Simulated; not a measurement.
# V_Cd in CdS (P6_3mc), charge 0, part 2 of 2

How does the lattice of CdS (P6_3mc) respond to V_Cd at charge 0, and which states lie at the filling edge? The model is a cell of 72 host atoms with 1 Cd taken out.

Plane-wave PAW DFT, r2SCAN; relaxation and single points of a defect supercell.

So far: Set-up; Relaxation, r2SCAN.

### Step 3. Levels and charges at this geometry

Level of this step: plane-wave PAW DFT, r2SCAN; single point of a neutral defect supercell on the structure relaxed with r2SCAN; PAW set soft_1.

The relaxed structure is kept and the sampling changed to a 2×2×2 shifted mesh. This run also reports how far each state near the gap is spread, and the spin density at the nuclei.

The sampling is now a 2×2×2 shifted mesh.

File q0_M2.point/input.yaml:

```yaml
crystal:
  checkpoint: "../q0_M2.relax.run"
  host: checkpoint
basis:
  ecutwfc: 500
  xc_grid: 2
hamiltonian:
  xc: r2scan
  pseudopotentials: { kind: paw, paw: { folder: soft_1 } }
kpoints:
  mp_grid: { grid: [2, 2, 2], shift: [0.5, 0.5, 0.5] }
magnetization:
  spin_polarized: true
  initial_magnetization: 2
  spin_locking: { lock_magnetization: hard }
scf:
  occupations: { method: fermi_dirac, width: 0.01 }
  max_iter: 80
output:
  forces: true
  eigenvalues: true
  charged_corrections:
    epsilon: [6.29, 6.29, 6.38]
    static_epsilon: [9.82, 9.82, 10.49]
    defect_position: [0.444444, 0.555556, 0.500053]
  eigenstates: { localisation: true }
  populations: true
  efg: {}
  band_densities: [{ bands: [v1, v1] }, { bands: [c1, c1] }]
  write_density: true
  write_potential: true
  volumetric_format: npy
checkpoint:
  read: "../q0_M2.relax.run"
  write: "../q0_M2.point.run"
  compress: false
  write_wavefunctions: false
  write_every: 100000
```

Launch:

```sh
$ dft run input.yaml --threads 6 --pin off --max-ram 37683MiB --backend cuda --events-out ev --progress --plain --runs-dir out
```

Numbers of over 12 decimals in the logs are rounded to 6 here.

The log of the run:

```text
[...]
crystal.checkpoint: the structure is that of <dir>, a `relax` run, at its step 6: its result, under r2scan at a charge of 0 e; 71 atoms read, 0 with a starting moment; crystal.structure_sha256 for this input is
Cd: output.efg is read without spin–orbit coupling, which moves field gradients at and beside such atoms by some per cent and up to a factor of two; PAW files take it under magnetization.noncollinear and magnetization.spin_orbit
[...]
concurrent solve slots: 4 of 6 are kept, ahead of what memory takes: no pass of the eigensolver takes more rounds on 4
[...]
GPU FFT provider: cuFFT
GPU libraries: cuBLAS 13.8.2, cuFFT 12.4.0, cuSOLVER 12.3.4
Crystal: 71 atoms, lattice volume = 1829.072 Å³
Basis set: ecut = 500 eV, 46549 PW (Γ), exchange–correlation on 192×192×200 points (8 copies of the dense FFT grid, shifted against one another)
Bands: 551, of which v1, the nominal top of the filled ones, is band 458 counted from 1 (457 counted from 0)
Symmetry: 1 space group operations
[...]
k-points: 4 of 8 (time reversal used)
[...]
Stability of the state it starts from, as read at its close in the collinear treatment: not read, because the mixer in use, unlike msr1, does not test its closes by its own steps (another_mixer); its run was given moments
Starting moments: Σ|m| = 2 μB on 71 of 71 sites; this step starts from the density that it was given
[...]
GPU buffer pool allocated for 921600 grid points (all kernels)
[...]
SCF iter  18: F=-322051.410327 eV  HF=-322051.410327 eV  |F-HF|=3.14e-9  |Δ(HF+E_count)|=   1.47e-7  Δρ=7.29e-7 (↑7.29e-7 ↓7.25e-7)  dr2=3.86e-8  dr2_τ=2.88e-10  dr2_m=2.82e-10  M=2.000 μB ∫|m|=2.267 μB  ethr=1.09e-11  ⟨swp⟩=11.4  Hψ=32028  notcnv=0
SCF 1 converged in 18 iterations: F = -322051.410327 eV  dr2 = 3.86e-8
[...]
this state was not tested for a lower state beside it, because the mixer in use, unlike msr1, does not test its closes by its own steps (another_mixer; see scf.mixing.algorithm and scf.lower_state_search)
SCF converged after 18 iterations
Magnetization: 2.0000 μB (459.0000 up, 457.0000 down)
Absolute magnetization: 2.2698 μB (∫|ρ↑−ρ↓|, with the PAW one-centre terms)
[...]
Per-site moments (μB) at R_I (Å): [(0.000948486, 1.050401), (0.0012675, 1.050151), (0.011602, 1.047433), [... 68 left out ...]
Free energy (F): -322051.410327 eV
[...]
Internal energy: -322051.410058 eV  (E = F + TS)
E sigma→0 (E₀):  -322051.410192 eV
Entropy (-TS):   -0.000269 eV (-0.004 meV/atom)
Fermi energy:    6.016762 (↑ 7.152820, ↓ 6.009970) eV
[...]
--- Forces (eV/Å), atoms counted from 1 ---
  atom   1  Cd     0.01028312     0.00435382     0.01073109
  atom   2  Cd     0.01670627     0.01256440    -0.01259529
  [... 6 atoms left out ...]
  atom   9  Cd    -0.00023800     0.02488274    -0.01994543
  [... 1 atom left out ...]
  atom  11  S     -0.01261113     0.00639241    -0.01864996
  [... 1 atom left out ...]
  atom  13  Cd     0.04752782     0.05785245     0.01455006
  [... 19 atoms left out ...]
  atom  33  Cd    -0.00214068     0.00905284     0.05856462
  [... 1 atom left out ...]
  atom  35  S     -0.00907535    -0.00197821    -0.01829720
  [... 1 atom left out ...]
  atom  37  Cd    -0.08477278     0.04303435     0.00433829
  [... 1 atom left out ...]
  atom  39  S      0.01805179    -0.04098852     0.01425821
  atom  40  Cd    -0.03056337     0.02255528     0.03654583
  [... 1 atom left out ...]
  atom  42  S     -0.00179317     0.01467782    -0.04536062
  [... 1 atom left out ...]
  atom  44  Cd    -0.03838421    -0.03739600     0.00138844
  [... 27 atoms left out ...]
  max |Σ_I F_I| component: 3.49e-2 eV/Å
--- PAW observables at the nuclei: V_zz in 10²¹ V/m², potentials from the cell's mean, atoms counted from 1 ---
  [... 16 lines on atoms farther from the defect left out ...]
  atom   9  Cd V_zz =    -3.768629   η = 0.2364   by run symmetry: allowed
            electrostatic potential = -7703.849066 V   contact ρ = 1092708.531834 e/Å³   contact ρ_s (e/Å³): all electrons -0.599955, valence -0.565913
  [... 2 lines on atoms farther from the defect left out ...]
  atom  11  S  V_zz =    +0.951523   η = 0.3923   by run symmetry: allowed
[...]
atom  13  Cd V_zz =    +2.842663   η = 0.6168   by run symmetry: allowed
[...]
atom  33  Cd V_zz =    -2.122791   η = 0.4125   by run symmetry: allowed
[...]
atom  35  S  V_zz =    +3.012952   η = 0.1350   by run symmetry: allowed
[...]
atom  37  Cd V_zz =    +2.605339   η = 0.4530   by run symmetry: allowed
[...]
atom  39  S  V_zz =    +3.231445   η = 0.0561   by run symmetry: allowed
[...]
atom  40  Cd V_zz =    -3.018399   η = 0.6639   by run symmetry: allowed
[...]
atom  42  S  V_zz =    +1.522656   η = 0.0961   by run symmetry: allowed
[...]
atom  44  Cd V_zz =    +2.432374   η = 0.9096   by run symmetry: allowed
[...]
--- Band table (eV; the first three rows and the last of 8) ---
[...]
[... further k-points left out ...]
--- Löwdin populations: 71 sites ---
  site symbol       q [e]    m [muB]
     0     Cd     18.7026    -0.0001
     1     Cd     18.7017    -0.0001
  [... 6 atoms left out ...]
     8     Cd     18.7028    -0.0004
  [... 1 atom left out ...]
    10      S      6.9404     0.2717
  [... 1 atom left out ...]
    12     Cd     18.6986     0.0000
  [... 19 atoms left out ...]
    32     Cd     18.6990    -0.0004
  [... 1 atom left out ...]
    34      S      6.9116     0.3590
  [... 1 atom left out ...]
    36     Cd     18.6987     0.0000
  [... 1 atom left out ...]
    38      S      6.9005     0.3626
    39     Cd     18.7016    -0.0003
  [... 1 atom left out ...]
    41      S      6.9293     0.2973
  [... 1 atom left out ...]
    43     Cd     18.6984     0.0001
  [... 27 atoms left out ...]
  spilling = 0.007039 (of n_electrons = 916.000000)
--- Band densities, each state counted as filled ---
  window                                       electrons  max residual (eV)  cut levels
  bands: [v1, v1]                    1.000000 + 1.000000             1.5e-5           0
  bands: [c1, c1]                    1.000000 + 1.000000             2.3e-5           0
```

It took 51 s on 1 × NVIDIA H100 80GB HBM3 with 6 threads of AMD EPYC 7R13 (Zen 3), shared host; peak memory 5.9 GiB; 3.7 min of CPU time.

Reading the cycles: dr2 is the Hartree energy of the density residual (eV), the measure of convergence; HF is the Harris–Foulkes estimate of the energy, which meets the free energy F at convergence.

Under r2SCAN at a 2×2×2 shifted mesh the largest force component on this structure is 0.08 eV/Å.

States next to the filling edge at the first k-point, on the run's own zero (eigenstates.tsv). The participation number counts the atoms that a state is spread over, of 71; bands count from 0.

```csv
spin,band,energy (eV),occupation,participation,largest share on,share
down,451,5.604,1.00,30.9,S42,0.10
down,452,5.659,1.00,42.9,S16,0.05
down,453,5.672,1.00,45.4,S38,0.04
down,454,5.748,1.00,41.5,S42,0.07
down,455,5.800,1.00,44.9,S35,0.05
down,456,5.876,1.00,13.7,S11,0.21
down,457,6.066,0.00,6.4,S39,0.37
down,458,6.115,0.00,6.9,S35,0.34
down,459,8.811,0.00,70.1,Cd48,0.02
down,460,9.364,0.00,58.4,Cd25,0.03
down,461,9.427,0.00,57.3,Cd34,0.04
up,453,5.627,1.00,39.4,S35,0.04
up,454,5.647,1.00,41.6,S11,0.06
up,455,5.662,1.00,46.6,S42,0.04
up,456,5.675,1.00,42.0,S11,0.06
up,457,5.808,1.00,49.3,S39,0.04
up,458,5.850,1.00,49.4,S35,0.03
up,459,8.785,0.00,70.3,Cd48,0.02
up,460,9.342,0.00,58.4,Cd25,0.03
up,461,9.397,0.00,57.2,Cd34,0.04
up,462,9.622,0.00,68.3,Cd1,0.02
up,463,9.937,0.00,63.4,Cd26,0.03
```

Under r2SCAN at the first k-point of a 2×2×2 shifted mesh, the highest filled state is spin down, spread over 14 of 71 atoms, and the lowest empty one, 0.19 eV above it, is spin down, spread over 6 of 71 atoms.

Valence electrons by atom (Löwdin), nearest atoms first, with the excess over far atoms of the same element, which can also hold differences between inequivalent host sites (the log counts sites from 0):

```csv
atom,distance from the centre (Å),electrons,excess
S42,2.45,6.929,-0.174
S11,2.46,6.940,-0.162
S39,2.48,6.901,-0.202
S35,2.54,6.912,-0.191
Cd40,4.04,18.702,0.000
Cd9,4.07,18.703,0.002
Cd13,4.07,18.699,-0.003
Cd37,4.08,18.699,-0.003
```

The largest moments in the atoms' spheres: S39 0.25, S35 0.25, S42 0.20, S11 0.19, S58 0.06, S27 0.06 μB.

Contact couplings A = (2/3) μ0 ge μB gN μN ρs / (2S h), for each element's most abundant magnetic isotope:

| atom | isotope | distance from the centre (Å) | contact spin density (e/Å³) | A (MHz) |
| --- | --- | --- | --- | --- |
| Cd61 | 111Cd | 4.13 | -0.831 | 58.6 |
| Cd30 | 111Cd | 4.14 | -0.828 | 58.4 |
| Cd69 | 111Cd | 4.11 | -0.788 | 55.6 |
| Cd45 | 111Cd | 4.11 | -0.766 | 54.0 |
| Cd6 | 111Cd | 4.12 | -0.757 | 53.4 |
| Cd14 | 111Cd | 4.12 | -0.739 | 52.1 |
| Cd33 | 111Cd | 4.10 | -0.722 | 50.9 |
| Cd44 | 111Cd | 4.09 | -0.637 | 44.9 |
| Cd40 | 111Cd | 4.04 | -0.629 | 44.4 |
| Cd13 | 111Cd | 4.07 | -0.629 | 44.4 |

Spin density in the ac plane at fractional y = 0.556, through the centre, with atoms of Cd and S within 0.45 Å of it.

Ten even steps from '0' (0.00 e/Å³) to '9' (0.16 e/Å³), each cell a mean:
```
00000000000000000000000000000000000
00000000000000000000000000000000000
00000000000000000000000000000000000
00000000000000000000000000000000000
00000000000000000000000000000000000
00000000000001243200000000000000000
00000000000001487300000000000000000
00000000000000122100000000000000000
00000000000001598410000000000000000
00000000000000233100000000000000000
00000000000000000000000000000000000
00000000000000000000000000000000000
00000000000000000000100000000000000
00000000000000000000100000000000000
00000000000000000000000000000000000
00000000000000000000000000000000000
00000000000000000000000000000000000
00000000000000000000000000000000000
00000000000000000000000000000000000
00000000000000000000000000000000000
00000000000000000000000000000000000
00000000000000000000000000000000000
00000000000000000000000000000000000
00000000000000000000000000000000000
```
Columns run along a (12.5 Å), rows up along c (13.5 Å). Atoms in or near the plane, at fractional coordinates: Cd at (0.11, 0.00), S at (0.11, 0.19), Cd at (0.11, 0.50), S at (0.11, 0.69), Cd at (0.44, 0.00), S at (0.44, 0.19), S at (0.44, 0.68), Cd at (0.78, 0.00), S at (0.78, 0.19), Cd at (0.78, 0.50), S at (0.78, 0.69).

Valence density in the ac plane at fractional y = 0.556, through the centre, with atoms of Cd and S within 0.45 Å of it. It is the smooth field of the valence electrons, not physical close to the nuclei.

Ten steps, logarithmic in the rise over the least value, from '0' (0 e/Å³) to '9' (20 e/Å³), each cell a mean:
```
13689741111114798621111125898511111
11234211111111343211111112343111111
00000000011000000000111000000000110
00000000000000000000000000000000000
00000000000000000000000000000000000
11222211111111122111111111222111111
12333331111112333321111123333321111
13332331100123323331000123323321000
12333321000012333321000012333210000
01122210000000111100000001222100000
01356421000000000000000013565210000
13699852100000000000000126998510000
12689742111100000000111125898411111
11234311111100000000111112343111111
00000000011000000000010000000000110
00000000000000000000000000000000000
00000000000000000000000000000000000
11222211111111222111111111222111111
12333331111113333321111123333321111
12332332000023323321000123323321000
01333321000012333320000012333210000
01122210000001222110000001222100000
01356420000002465310000013565210000
13799841000014899731000126998521000
```
Columns run along a (12.5 Å), rows up along c (13.5 Å). Atoms in or near the plane, at fractional coordinates: Cd at (0.11, 0.00), S at (0.11, 0.19), Cd at (0.11, 0.50), S at (0.11, 0.69), Cd at (0.44, 0.00), S at (0.44, 0.19), S at (0.44, 0.68), Cd at (0.78, 0.00), S at (0.78, 0.19), Cd at (0.78, 0.50), S at (0.78, 0.69).

Electrostatic potential energy in the ac plane at fractional y = 0.556, through the centre, with atoms of Cd and S within 0.45 Å of it. With pseudopotentials it is smooth inside the atoms' cores, unlike the true potential.

Values in eV, 13 rows by 16 columns, each cell a mean:
```
  4 -14 -11   6   9   7  -9 -15   2   9   9  -3 -16  -4   9   9
 10   9  10  11  10  11  10   9  10  10  10  10   9  10  11  10
 10  10  10  10   8   9  11  10  10   8   9  10  10  10   9   8
  5 -19 -15   7   6   7 -10 -19   3   7   7  -2 -22  -7   8   7
  7 -17 -12   9  11  10 -11 -20   4  11  10   0 -19  -4  10  11
  8  -4  -3   8  12  12  12  11  12  12  11   3  -6   2  10  11
  1 -22 -21   3  10  12  13  13  12  11   9 -10 -25 -11   8  10
  9   1   2   9   9  11  13  13  12  10  10   6  -1   5  10   9
 11  11  11  10  10  11  12  12  11  10  10  11  11  11  10  10
  8  -1   1   8   6   8   3  -1   8   7   7   6  -3   6   7   6
  4 -28 -24   7   9   8 -20 -29   0   9   9  -8 -29 -12   9   9
  9  -1   1  10  11  10   3  -2   8  11  11   7  -3   6  11  11
  2 -19 -16   5  11   7 -14 -20   0  10   9  -6 -21  -8   9  10
```
Columns run along a (12.5 Å; values clipped at the 3rd and 97th percentile), rows up along c (13.5 Å). Atoms in or near the plane, at fractional coordinates: Cd at (0.11, 0.00), S at (0.11, 0.19), Cd at (0.11, 0.50), S at (0.11, 0.69), Cd at (0.44, 0.00), S at (0.44, 0.19), S at (0.44, 0.68), Cd at (0.78, 0.00), S at (0.78, 0.19), Cd at (0.78, 0.50), S at (0.78, 0.69).

From the caveats of place-levels on the r2SCAN run of this state at a 2×2×2 shifted mesh, each cut to its opening words:

- charge 0 (2 μB): its displacements don't fall off away from the defect: farther atoms stand 0.015 Å off the host's places
- charge 0 (2 μB): flagged: stability check not made

### Step 4. Outcome

| Item | Value |
| --- | --- |
| charge | 0 |
| total moment | 2.00 μB, locked in the input |
| energy gained in the first finished relaxation of this state as set up | 0.65 eV, from the randomly displaced start |
| largest displacement from the ideal sites | 0.11 Å |
| atoms nearest to the centre | S 2.45, S 2.46, S 2.48, S 2.54, Cd 4.04, Cd 4.07, Cd 4.07, Cd 4.08, Cd 4.09, Cd 4.10, Cd 4.11, Cd 4.11, Cd 4.12, Cd 4.12 Å |
| highest filled state at the first k-point | spin down, spread over 14 of 71 atoms |
| lowest empty state at the first k-point | 0.19 eV above it, spin down, spread over 6 of 71 atoms |
| largest moment in an atom's sphere | 0.25 μB on S39; 1 other comes within a tenth of that |
| largest contact hyperfine coupling | 59 MHz (111Cd, Cd61) |

What this shows: At charge 0 the cell relaxes by 0.65 eV from its start (a figure that depends in part on that start) in its first finished relaxation; after the last one (r2SCAN) atoms stand up to 0.11 Å from the ideal sites; at the first k-point the highest filled state is spread over 14 of 71 atoms and the lowest empty one lies 0.19 eV above it. place-levels (r2SCAN) holds charge 0 at 2 μB (lowest) and 0 μB (0.07 eV over the lowest), and puts (+1/0) at 0.00 eV (with band filling) and (0/−1) at 0.19 eV above the valence top, with a gap of 1.63 eV. The energy fell by 0.648 eV from the randomly displaced start; against the sites as typed, Cd40 ends farthest off, by 0.11 Å, once the mean shift is taken out. Keep in mind: r2SCAN makes the gap too small and tends to spread out bound carriers; spin–orbit coupling, which can matter with heavy atoms, is left out.

[Logs are printed without paths, hosts, clocks, repeated set-up lines and the standing remarks that a program may print on its own settings, such as how far it seeks lower states.]

[Hosts, paths, dates, database ids (printed as entryN), source tags and the programs' standing remarks are cut or masked in the printed files.]

[A defect's name tells the site on which it was built; relaxed atoms can leave that site.]

[For some hosts the program warned that the k-mesh of the response run may be too coarse for force constants and the static dielectric constant; such warnings are not shown here.]
